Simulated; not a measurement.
**Li9S3N (Pm-3m): V_N, q = +2**

Wanted: the geometry of V_N at charge +2 in Li9S3N (Pm-3m), and the states that it brings. We take a cell of 104 host atoms with 1 N taken out.

Calculated with an electronic-structure code; plane-wave PAW DFT, PBEsol; relaxation and single points of a defect supercell at fixed charge in a uniform background.

### 1. The structure

The cell holds 103 atoms: 72 Li, 24 S and 7 N. Its edges and angles: a = 10.909 Å, b = 10.909 Å, c = 10.909 Å, α = 90.0°, β = 90.0°, γ = 90.0°. It derives from Li9S3N (space group Pm-3m). Nearest the centre at fractional (0.500, 0.500, 0.500): Li60 at 2.05 Å, Li3 at 2.05 Å, Li19 at 2.05 Å, Li44 at 2.05 Å, Li93 at 2.05 Å, Li87 at 2.05 Å, Li27 at 2.05 Å, Li69 at 2.05 Å. The cell carries charge +2.

Screening for the image-charge correction: ε∞ = 4.54, ε0 = 11.18, from a response run on this crystal (DFPT, PBEsol) at that run's own cell.

The cell's shortest repeat is 10.9 Å.

The total moment is held at 1 μB.

### 2. Relaxing the atoms, PBEsol

Each atom starts 0.05 Å or so off its site in a random direction: a symmetric start keeps its symmetry, and would miss off-centre moves and Jahn–Teller distortions. Forces are taken at one point at (¼, ¼, ¼). The cell holds 2 electrons fewer than the neutral one, with a uniform background that keeps it neutral on the whole. The electron count is odd, so at least one spin is unpaired; this run locks the moment at 1 μB.

The input, qp2_M1.relax/input.yaml:

```yaml
crystal:
  lattice:
    - [10.90945604, 0.0, 0.0]
    - [0.0, 10.90945604, 0.0]
    - [0.0, 0.0, 10.90945604]
  atoms:
    - { symbol: Li, position: [0.39151863, 0.10848137, 0.39151863] }
    - { symbol: Li, position: [0.10848137, 0.10848137, 0.10848137] }
    - { symbol: Li, position: [0.39151863, 0.39151863, 0.39151863] }
    - { symbol: Li, position: [0.10848137, 0.39151863, 0.10848137] }
    - { symbol: Li, position: [0.39151863, 0.10848137, 0.10848137] }
    - { symbol: Li, position: [0.39151863, 0.39151863, 0.10848137] }
    - { symbol: Li, position: [0.25, 0.25, 0.25] }
    - { symbol: Li, position: [0.10848137, 0.39151863, 0.39151863] }
    - { symbol: Li, position: [0.10848137, 0.10848137, 0.39151863] }
    - { symbol: S, position: [0.25, 0.25, 0.0] }
    - { symbol: S, position: [0.0, 0.25, 0.25] }
    - { symbol: S, position: [0.25, 0.0, 0.25] }
    - { symbol: "N", position: [0.0, 0.0, 0.0] }
    - { symbol: Li, position: [0.39151863, 0.10848137, 0.89151863] }
    - { symbol: Li, position: [0.10848137, 0.10848137, 0.60848137] }
    - { symbol: Li, position: [0.39151863, 0.39151863, 0.89151863] }
    - { symbol: Li, position: [0.10848137, 0.39151863, 0.60848137] }
    - { symbol: Li, position: [0.39151863, 0.10848137, 0.60848137] }
    - { symbol: Li, position: [0.39151863, 0.39151863, 0.60848137] }
    - { symbol: Li, position: [0.25, 0.25, 0.75] }
    - { symbol: Li, position: [0.10848137, 0.39151863, 0.89151863] }
    - { symbol: Li, position: [0.10848137, 0.10848137, 0.89151863] }
    - { symbol: S, position: [0.25, 0.25, 0.5] }
    - { symbol: S, position: [0.0, 0.25, 0.75] }
    - { symbol: S, position: [0.25, 0.0, 0.75] }
    - { symbol: "N", position: [0.0, 0.0, 0.5] }
    - { symbol: Li, position: [0.39151863, 0.60848137, 0.39151863] }
    - { symbol: Li, position: [0.10848137, 0.60848137, 0.10848137] }
    - { symbol: Li, position: [0.39151863, 0.89151863, 0.39151863] }
    - { symbol: Li, position: [0.10848137, 0.89151863, 0.10848137] }
    - { symbol: Li, position: [0.39151863, 0.60848137, 0.10848137] }
    - { symbol: Li, position: [0.39151863, 0.89151863, 0.10848137] }
    - { symbol: Li, position: [0.25, 0.75, 0.25] }
    - { symbol: Li, position: [0.10848137, 0.89151863, 0.39151863] }
    - { symbol: Li, position: [0.10848137, 0.60848137, 0.39151863] }
    - { symbol: S, position: [0.25, 0.75, 0.0] }
    - { symbol: S, position: [0.0, 0.75, 0.25] }
    - { symbol: S, position: [0.25, 0.5, 0.25] }
    - { symbol: "N", position: [0.0, 0.5, 0.0] }
    - { symbol: Li, position: [0.39151863, 0.60848137, 0.89151863] }
    - { symbol: Li, position: [0.10848137, 0.60848137, 0.60848137] }
    - { symbol: Li, position: [0.39151863, 0.89151863, 0.89151863] }
    - { symbol: Li, position: [0.10848137, 0.89151863, 0.60848137] }
    - { symbol: Li, position: [0.39151863, 0.60848137, 0.60848137] }
    - { symbol: Li, position: [0.39151863, 0.89151863, 0.60848137] }
    - { symbol: Li, position: [0.25, 0.75, 0.75] }
    - { symbol: Li, position: [0.10848137, 0.89151863, 0.89151863] }
    - { symbol: Li, position: [0.10848137, 0.60848137, 0.89151863] }
    - { symbol: S, position: [0.25, 0.75, 0.5] }
    - { symbol: S, position: [0.0, 0.75, 0.75] }
    - { symbol: S, position: [0.25, 0.5, 0.75] }
    - { symbol: "N", position: [0.0, 0.5, 0.5] }
    - { symbol: Li, position: [0.89151863, 0.10848137, 0.39151863] }
    - { symbol: Li, position: [0.60848137, 0.10848137, 0.10848137] }
    - { symbol: Li, position: [0.89151863, 0.39151863, 0.39151863] }
    - { symbol: Li, position: [0.60848137, 0.39151863, 0.10848137] }
    - { symbol: Li, position: [0.89151863, 0.10848137, 0.10848137] }
    - { symbol: Li, position: [0.89151863, 0.39151863, 0.10848137] }
    - { symbol: Li, position: [0.75, 0.25, 0.25] }
    - { symbol: Li, position: [0.60848137, 0.39151863, 0.39151863] }
    - { symbol: Li, position: [0.60848137, 0.10848137, 0.39151863] }
    - { symbol: S, position: [0.75, 0.25, 0.0] }
    - { symbol: S, position: [0.5, 0.25, 0.25] }
    - { symbol: S, position: [0.75, 0.0, 0.25] }
    - { symbol: "N", position: [0.5, 0.0, 0.0] }
    - { symbol: Li, position: [0.89151863, 0.10848137, 0.89151863] }
    - { symbol: Li, position: [0.60848137, 0.10848137, 0.60848137] }
    - { symbol: Li, position: [0.89151863, 0.39151863, 0.89151863] }
    - { symbol: Li, position: [0.60848137, 0.39151863, 0.60848137] }
    - { symbol: Li, position: [0.89151863, 0.10848137, 0.60848137] }
    - { symbol: Li, position: [0.89151863, 0.39151863, 0.60848137] }
    - { symbol: Li, position: [0.75, 0.25, 0.75] }
    - { symbol: Li, position: [0.60848137, 0.39151863, 0.89151863] }
    - { symbol: Li, position: [0.60848137, 0.10848137, 0.89151863] }
    - { symbol: S, position: [0.75, 0.25, 0.5] }
    - { symbol: S, position: [0.5, 0.25, 0.75] }
    - { symbol: S, position: [0.75, 0.0, 0.75] }
    - { symbol: "N", position: [0.5, 0.0, 0.5] }
    - { symbol: Li, position: [0.89151863, 0.60848137, 0.39151863] }
    - { symbol: Li, position: [0.60848137, 0.60848137, 0.10848137] }
    - { symbol: Li, position: [0.89151863, 0.89151863, 0.39151863] }
    - { symbol: Li, position: [0.60848137, 0.89151863, 0.10848137] }
    - { symbol: Li, position: [0.89151863, 0.60848137, 0.10848137] }
    - { symbol: Li, position: [0.89151863, 0.89151863, 0.10848137] }
    - { symbol: Li, position: [0.75, 0.75, 0.25] }
    - { symbol: Li, position: [0.60848137, 0.89151863, 0.39151863] }
    - { symbol: Li, position: [0.60848137, 0.60848137, 0.39151863] }
    - { symbol: S, position: [0.75, 0.75, 0.0] }
    - { symbol: S, position: [0.5, 0.75, 0.25] }
    - { symbol: S, position: [0.75, 0.5, 0.25] }
    - { symbol: "N", position: [0.5, 0.5, 0.0] }
    - { symbol: Li, position: [0.89151863, 0.60848137, 0.89151863] }
    - { symbol: Li, position: [0.60848137, 0.60848137, 0.60848137] }
    - { symbol: Li, position: [0.89151863, 0.89151863, 0.89151863] }
    - { symbol: Li, position: [0.60848137, 0.89151863, 0.60848137] }
    - { symbol: Li, position: [0.89151863, 0.60848137, 0.60848137] }
    - { symbol: Li, position: [0.89151863, 0.89151863, 0.60848137] }
    - { symbol: Li, position: [0.75, 0.75, 0.75] }
    - { symbol: Li, position: [0.60848137, 0.89151863, 0.89151863] }
    - { symbol: Li, position: [0.60848137, 0.60848137, 0.89151863] }
    - { symbol: S, position: [0.75, 0.75, 0.5] }
    - { symbol: S, position: [0.5, 0.75, 0.75] }
    - { symbol: S, position: [0.75, 0.5, 0.75] }
  host:
    repeats: [2, 2, 2]
    atoms:
      - { symbol: Li, position: [0.78303726, 0.21696274, 0.78303726] }
      - { symbol: Li, position: [0.21696274, 0.21696274, 0.21696274] }
      # ... 11 more atoms of the perfect host
total_charge: 2
basis:
  ecutwfc: 420
  xc_grid: 2
hamiltonian:
  xc: pbesol
kpoints:
  mp_grid: { grid: [1, 1, 1], shift: [0.25, 0.25, 0.25] }
magnetization:
  spin_polarized: true
  initial_magnetization: 1
  spin_locking: { lock_magnetization: hard }
scf:
  occupations: { method: fixed }
  max_iter: 100
output:
  forces: true
  charged_corrections:
    epsilon: 4.54
    static_epsilon: 11.18
    defect_position: [0.5, 0.5, 0.5]
relax:
  f_tol: 0.02
  max_steps: 80
  random_displacement: { amplitude: 0.05, seed: 5073 }
checkpoint:
  write: "../qp2_M1.relax.run"
  compress: false
  write_wavefunctions: true
  write_every: 100000
```

Command:

```
$ dft run input.yaml --threads 4 --pin off --max-ram 7536MiB --backend cpu --events-out ev --progress --plain --runs-dir out
```

Numbers of over 12 decimals in the logs are rounded to 6 here.

Output:

```text
[... repeated set-up lines and file paths are left out, and long positions are rounded to six places ...]
Engine: dft, x86_64-unknown-linux-gnu
Pseudopotentials: kind: paw
Pseudopotential: Li, paw, valence charge 3, recommended cutoff 420 eV (normal), Li.paw
Pseudopotential: S, paw, valence charge 6, recommended cutoff 420 eV (normal), S.paw
Pseudopotential: N, paw, valence charge 5, recommended cutoff 420 eV (normal), N.paw
Functional definition: PBEsol
  exchange = pbesol_x
  correlation = pbesol_c
Crystal: 103 atoms, lattice volume = 1298.402 Å³
Basis set: ecut = 420 eV, 25413 PW (Γ), exchange–correlation on 150×150×150 points (8 copies of the dense FFT grid, shifted against one another)
Bands: 300, of which v1, the nominal top of the filled ones, is band 197 counted from 1 (196 counted from 0)
Symmetry: 1 space group operations
k-points: 1
Non-local potential: Li, projectors of the file, l = 0: 3, l = 1: 2, l = 2: 1
Non-local potential: S, projectors of the file, l = 0: 2, l = 1: 2, l = 2: 2
Non-local potential: N, projectors of the file, l = 0: 2, l = 1: 2, l = 2: 1
PAW form: soft (Blöchl's): semilocal exchange-correlation on the pseudo side does not see the compensation charge
PAW frozen core: S, regenerated for the run's functional, and the local potential with it (the file was generated under x = pbe(κ = 0.804, μ = 0.219515), c = pbe(β = 0.066725))
PAW frozen core: N, regenerated for the run's functional, and the local potential with it (the file was generated under x = pbe(κ = 0.804, μ = 0.219515), c = pbe(β = 0.066725))
PAW one-centre angular grid: Li, 110 points (default); XC on 64 Gauss nodes
PAW one-centre angular grid: S, 110 points (default); XC on 64 Gauss nodes
PAW one-centre angular grid: N, 110 points (default); XC on 64 Gauss nodes
Initial density: superposition of atomic densities (chi_scale 0.1, normalization cell, long waves kept (reshape's long-wave potential 0.35 eV rms))
Starting moments: Σ|m| = 1 μB on 103 of 103 sites
Initial wavefunctions: pseudopotential atomic-orbital guess
Functional: x = pbesol(κ = 0.804, μ = 0.123457), c = pbesol(β = 0.046)
SCF iter   1: F=—  HF=-38631.615553 eV  |F-HF|=—  |Δ(HF+E_count)|=         —  Δρ=2.18e-2 (↑2.05e-2 ↓2.18e-2)  dr2=4.98e1  dr2_m=2.79e-2  M=1.000 μB ∫|m|=1.006 μB  β_m=0.30  ethr=3.10e-3  ⟨swp⟩=5.0  Hψ=1862  notcnv=0  defer=196
preconditioner: auto → Resta (q_TF=auto, 2.236 Å⁻¹)  ε∞=3.2  [insulator: Δε(μ)=0.012 eV  Ē_g=10.852 eV  n_scr=250 (ndim 8)  ℏωp=16.3 eV  f_vac=0.000  ε∞_Penn≈3.2]
spin=Collinear: Resta preconditioning applied to the charge; magnetization (m = ρ↑ − ρ↓) channel mixes plain (no charge-response kernel on spin).
SCF iter   2: F=—  HF=-38621.833543 eV  |F-HF|=—  |Δ(HF+E_count)|=    9.78e0  Δρ=1.28e-2 (↑1.20e-2 ↓1.28e-2)  dr2=1.36e1  dr2_m=1.46e-2  M=1.000 μB ∫|m|=1.012 μB  β_m=0.42  ethr=3.10e-3  ⟨swp⟩=2.0  Hψ=872  notcnv=0  defer=200
SCF iter   3: F=—  HF=-38618.738863 eV  |F-HF|=—  |Δ(HF+E_count)|=    3.09e0  Δρ=7.26e-3 (↑6.33e-3 ↓7.26e-3)  dr2=2.90e0  dr2_m=2.47e-2  M=1.000 μB ∫|m|=1.050 μB  β_m=0.60  ethr=3.10e-3  ⟨swp⟩=2.0  Hψ=454  notcnv=0  defer=200
SCF iter   4: F=—  HF=-38618.388170 eV  |F-HF|=—  |Δ(HF+E_count)|=   3.51e-1  Δρ=1.15e-2 (↑2.45e-3 ↓1.15e-2)  dr2=4.72e0  dr2_m=3.05e-1  M=1.000 μB ∫|m|=1.187 μB  β_m=0.48  ethr=7.37e-4  ⟨swp⟩=2.0  Hψ=824  notcnv=0  defer=200
SCF iter   5: F=—  HF=-38618.144884 eV  |F-HF|=—  |Δ(HF+E_count)|=   2.43e-1  Δρ=4.87e-3 (↑1.69e-3 ↓4.87e-3)  dr2=9.72e-1  dr2_m=5.23e-2  M=1.000 μB ∫|m|=1.126 μB  β_m=0.45  ethr=7.37e-4  ⟨swp⟩=2.0  Hψ=606  notcnv=0  defer=200
SCF iter   6: F=—  HF=-38618.155741 eV  |F-HF|=—  |Δ(HF+E_count)|=   1.09e-2  Δρ=4.85e-3 (↑1.37e-3 ↓4.85e-3)  dr2=8.67e-1  dr2_m=5.02e-2  M=1.000 μB ∫|m|=1.143 μB  β_m=0.36  ethr=2.47e-4  ⟨swp⟩=2.0  Hψ=728  notcnv=0  defer=200
SCF iter   7: F=—  HF=-38618.101071 eV  |F-HF|=—  |Δ(HF+E_count)|=   5.47e-2  Δρ=3.56e-3 (↑6.11e-4 ↓3.56e-3)  dr2=3.76e-1  dr2_m=3.34e-2  M=1.000 μB ∫|m|=1.126 μB  β_m=0.33  ethr=2.21e-4  ⟨swp⟩=2.0  Hψ=606  notcnv=0  defer=196
SCF iter   8: F=—  HF=-38618.088282 eV  |F-HF|=—  |Δ(HF+E_count)|=   1.28e-2  Δρ=2.06e-3 (↑5.12e-4 ↓2.06e-3)  dr2=1.23e-1  dr2_m=1.16e-2  M=1.000 μB ∫|m|=1.117 μB  β_m=0.49  ethr=9.56e-5  ⟨swp⟩=1.0  Hψ=404  notcnv=0  defer=196
SCF iter   9: F=—  HF=-38618.092194 eV  |F-HF|=—  |Δ(HF+E_count)|=   3.91e-3  Δρ=2.90e-3 (↑4.35e-4 ↓2.90e-3)  dr2=2.43e-1  dr2_m=2.25e-2  M=1.000 μB ∫|m|=1.125 μB  β_m=0.39  ethr=3.14e-5  ⟨swp⟩=2.0  Hψ=526  notcnv=0  defer=200
SCF iter  10: F=—  HF=-38618.084982 eV  |F-HF|=—  |Δ(HF+E_count)|=   7.21e-3  Δρ=1.42e-3 (↑2.67e-4 ↓1.42e-3)  dr2=3.12e-2  dr2_m=5.78e-3  M=1.000 μB ∫|m|=1.116 μB  β_m=0.55  ethr=3.14e-5  ⟨swp⟩=1.5  Hψ=531  notcnv=0  defer=196
SCF iter  11: F=—  HF=-38618.091766 eV  |F-HF|=—  |Δ(HF+E_count)|=   6.78e-3  Δρ=2.17e-3 (↑3.28e-4 ↓2.17e-3)  dr2=1.36e-1  dr2_m=1.27e-2  M=1.000 μB ∫|m|=1.126 μB  β_m=0.20  ethr=7.93e-6  ⟨swp⟩=2.0  Hψ=609  notcnv=0  defer=203  recentre
SCF iter  12: F=—  HF=-38618.085434 eV  |F-HF|=—  |Δ(HF+E_count)|=   6.33e-3  Δρ=1.55e-3 (↑2.19e-4 ↓1.55e-3)  dr2=3.75e-2  dr2_m=7.11e-3  M=1.000 μB ∫|m|=1.114 μB  β_m=0.39  ethr=7.93e-6  ⟨swp⟩=2.0  Hψ=712  notcnv=0  defer=199
[...]
SCF 1 converged in 31 iterations: F = -38618.085050 eV  dr2 = 3.12e-8
  greatest PAW one-centre occupation: 1.000 electrons in one spin orbital (limit 2), on the Li atom at site 80 (counted from 0), in its partial waves of l = 0
relax step   1: F+E_penalty+E_count = -38618.08504980 eV  Δ(F+E_penalty+E_count) = +0.000e0 eV  max|allowed force component| = 9.477e-1 eV/Å  Δτ_max = 0.0000 Å  (31 SCF iters, dr2 threshold 1.00e-5 eV, accepted)
[...]
relax step   2: F+E_penalty+E_count = -38619.86723488 eV  Δ(F+E_penalty+E_count) = -1.782e0 eV  max|allowed force component| = 5.267e-1 eV/Å  Δτ_max = 0.1968 Å  (11 SCF iters, dr2 threshold 5.61e-5 eV, accepted)
relax step   3: F+E_penalty+E_count = -38620.51036022 eV  Δ(F+E_penalty+E_count) = -6.431e-1 eV  max|allowed force component| = 2.498e-1 eV/Å  Δτ_max = 0.1974 Å  (8 SCF iters, dr2 threshold 1.73e-5 eV, accepted)
relax step   4: F+E_penalty+E_count = -38620.65147407 eV  Δ(F+E_penalty+E_count) = -1.411e-1 eV  max|allowed force component| = 5.235e-2 eV/Å  Δτ_max = 0.0715 Å  (6 SCF iters, dr2 threshold 1.40e-5 eV, accepted)
[...]
relax step   5: F+E_penalty+E_count = -38620.66190208 eV  Δ(F+E_penalty+E_count) = -1.043e-2 eV  max|allowed force component| = 1.252e-2 eV/Å  Δτ_max = 0.0258 Å  (7 SCF iters, accepted)
NSCF: frozen V_eff on 1 k-points
the band table was solved once a step of the walk had ended and its energy, with any forces and stress, was formed, with the checks that follow a solve (2901 applications of the Hamiltonian). They found nothing against the state; [...]
SCF converged after 7 iterations
Stability checked in part: among states of this total moment the steps that led to this state did not find it unstable. No probe was made; neither looks for a lower state of another moment (fixed_total_moment; see scf.lower_state_search)
Magnetization: 1.0000 μB (197.0000 up, 196.0000 down)
Absolute magnetization: 1.0405 μB (∫|ρ↑−ρ↓|, with the PAW one-centre terms)
Spin contamination: 0.0033 ħ² per cell (⟨S²⟩ above its minimum at these occupations)
Per-site moments (μB) at R_I (Å): [(-3.9439406513778357e-7, 0.844406), (8.133199648285495e-6, 0.831805), (0.020172, 0.970463), [... 100 left out ...]
Free energy (F): -38620.661902 eV
Harris-Foulkes:  -38620.661902 eV  (|F-HF|=1.69e-8)
Internal energy: -38620.661902 eV  (E = F + TS)
E sigma→0 (E₀):  -38620.661902 eV
Fermi energy:    3.697348 (↑ 3.697348, ↓ 3.641471) eV
--- Per-component energies (eV) ---
  E_band       = -5958.334420
  E_kinetic    = 5112.025150
  E_local      = -12930.030416  (includes V_loc(G=0)·N_el)
  E_nonlocal   = -1381.445503
  E_hartree    = 4003.998995
  E_xc         = -3526.667129
  E_vxc        = -3673.053829  (∫ρ·V_xc dr)
  E_paw        = -16288.729169  (= ΣΔE_a)
  E_vpaw       = -1093.830318  (= ΣTr[D̂ρ^β])
  E_aug_tail   = 0.002045  (compensation charges beyond the density's cutoff)
  E_ewald      = -13611.499350
  E_core_change = 1.683475  (= ΣΔE_core)
  E_smearing   = -0.000000  (= −TS)
  E_closure    = -0.000000  (closes the sum)
  E_deformation_potential = 27.918224  (in the stress; not in F)
  Σ components = -38620.661902   (vs F -38620.661902, Δ=0.00e0)
--- Forces (eV/Å), atoms counted from 1 ---
  atom   1  Li     0.00533767     0.00348097     0.00466420
  atom   2  Li     0.00935173     0.00913335     0.00898949
  atom   3  Li    -0.00275856    -0.00151708    -0.00155219
  [... 15 atoms left out ...]
  atom  19  Li    -0.00420873    -0.00487357     0.00016086
  [... 7 atoms left out ...]
  atom  27  Li    -0.00249077     0.00269457    -0.00414655
  [... 16 atoms left out ...]
  atom  44  Li    -0.00260786     0.00539790     0.00261478
  [... 6 atoms left out ...]
  atom  51  S     -0.00868969     0.00069264     0.00668410
  [... 8 atoms left out ...]
  atom  60  Li     0.00363488    -0.00368066    -0.00607338
  [... 8 atoms left out ...]
  atom  69  Li     0.00260758    -0.00174927     0.00167649
  [... 17 atoms left out ...]
  atom  87  Li     0.00142280     0.00406245    -0.00215888
  [... 5 atoms left out ...]
  atom  93  Li     0.00227061     0.00231643     0.00253328
  [... 9 atoms left out ...]
  atom 103  S      0.01019647    -0.00014653     0.00680558
  max |Σ_I F_I| component: 8.68e-6 eV/Å
--- Charged-cell corrections in eV (Makov–Payne, q = +2.000 e, ε = 11.180) ---
  F (periodic)     = -38620.661902  (uncorrected; the corrections below are reported, never added to it)
  E_corr1          = +0.669949  (monopole, q²α_M/2εL)
  F Makov-Payne    = -38619.991953  (F + E_corr1; no measured alignment; for a localised charge, not one spread in a band: unchecked)
  no potential alignment in this run, which stands beside a crystal: run the host's input off dft write-host-input, and read the two finished runs by dft place-levels (neither reads a slab, a wire or a sheet, whose cell leaves a vacuum)
--- Band table (eV) ---
  k-point 0 ↑: bands = ["-41.5225", "-41.5224", "-41.5223", "-41.5221", [... 292 left out ...] "11.5868", "11.7076", "11.7078", "11.8276"]
  k-point 0 ↓: bands = ["-41.5217", "-41.5216", "-41.5215", "-41.5213", [... 292 left out ...] "11.6783", "11.7138", "11.7141", "11.8522"]
--- Relaxed structure (5 steps of the walk, 5 accepted, 0 SCFs on fresh bases) ---
  F+E_penalty+E_count = -38620.66190208 eV   max|allowed force component| = 1.252e-2 eV/Å
  atoms:
    - { symbol: Li, position: [0.391410, 0.107676, 0.391042] }
    - { symbol: Li, position: [0.106862, 0.106832, 0.106485] }
    - { symbol: Li, position: [0.373852, 0.373816, 0.373435] }
    [... 15 atoms left out ...]
    - { symbol: Li, position: [0.374030, 0.374044, 0.626290] }
    [... 7 atoms left out ...]
    - { symbol: Li, position: [0.373998, 0.626606, 0.373637] }
    [... 16 atoms left out ...]
    - { symbol: Li, position: [0.373617, 0.626232, 0.625952] }
    [... 6 atoms left out ...]
    - { symbol: S, position: [0.250137, 0.500084, 0.749781] }
    [... 8 atoms left out ...]
    - { symbol: Li, position: [0.626579, 0.374002, 0.373811] }
    [... 8 atoms left out ...]
    - { symbol: Li, position: [0.626313, 0.373672, 0.626057] }
    [... 17 atoms left out ...]
    - { symbol: Li, position: [0.626361, 0.626285, 0.373185] }
    [... 5 atoms left out ...]
    - { symbol: Li, position: [0.626395, 0.626451, 0.625953] }
    [... 9 atoms left out ...]
    - { symbol: S, position: [0.750019, 0.500281, 0.749691] }
```

Elapsed: 1.9 min, on 4 threads of Intel Xeon 6975P-C (Granite Rapids), shared host; peak memory 4.1 GiB.

The steps of the relaxation:

```tsv
step	energy less that of the first step (eV)	largest force component (eV/Å)
1	0.0000	0.9477
2	-1.7822	0.5267
3	-2.4253	0.2498
4	-2.5664	0.0523
5	-2.5769	0.0125
```

The atoms that moved most (Å, from the sites as typed, ahead of the random displacement, the mean shift of all atoms taken out):

```tsv
atom	dx	dy	dz	length
Li69	0.193	-0.196	0.194	0.337
Li87	0.194	0.193	-0.197	0.337
Li3	-0.194	-0.195	-0.195	0.337
Li44	-0.197	0.192	0.193	0.336
Li93	0.194	0.194	0.193	0.336
Li19	-0.192	-0.192	0.197	0.336
Li27	-0.193	0.196	-0.192	0.336
Li60	0.196	-0.193	-0.190	0.334
```

The largest force component ends at 0.0125 eV/Å, within the tolerance of 0.02 eV/Å. The energy fell by 2.58 eV, counted from the randomly displaced start.

Neighbours of the ideal centre at the end:

```tsv
atom	distance (Å)
Li19	2.382
Li44	2.384
Li69	2.385
Li60	2.386
Li93	2.386
Li3	2.387
Li27	2.387
Li87	2.390
```

[end of part 1 of 2]

[Logs are printed without paths, hosts, clocks, repeated set-up lines and the standing remarks that a program may print on its own settings, such as how far it seeks lower states.]

[Hosts, paths, dates, database ids (printed as entryN), source tags and the programs' standing remarks are cut or masked in the printed files.]

[A defect's name tells the site on which it was built; relaxed atoms can leave that site.]

[For some hosts the program warned that the k-mesh of the response run may be too coarse for force constants and the static dielectric constant; such warnings are not shown here.]
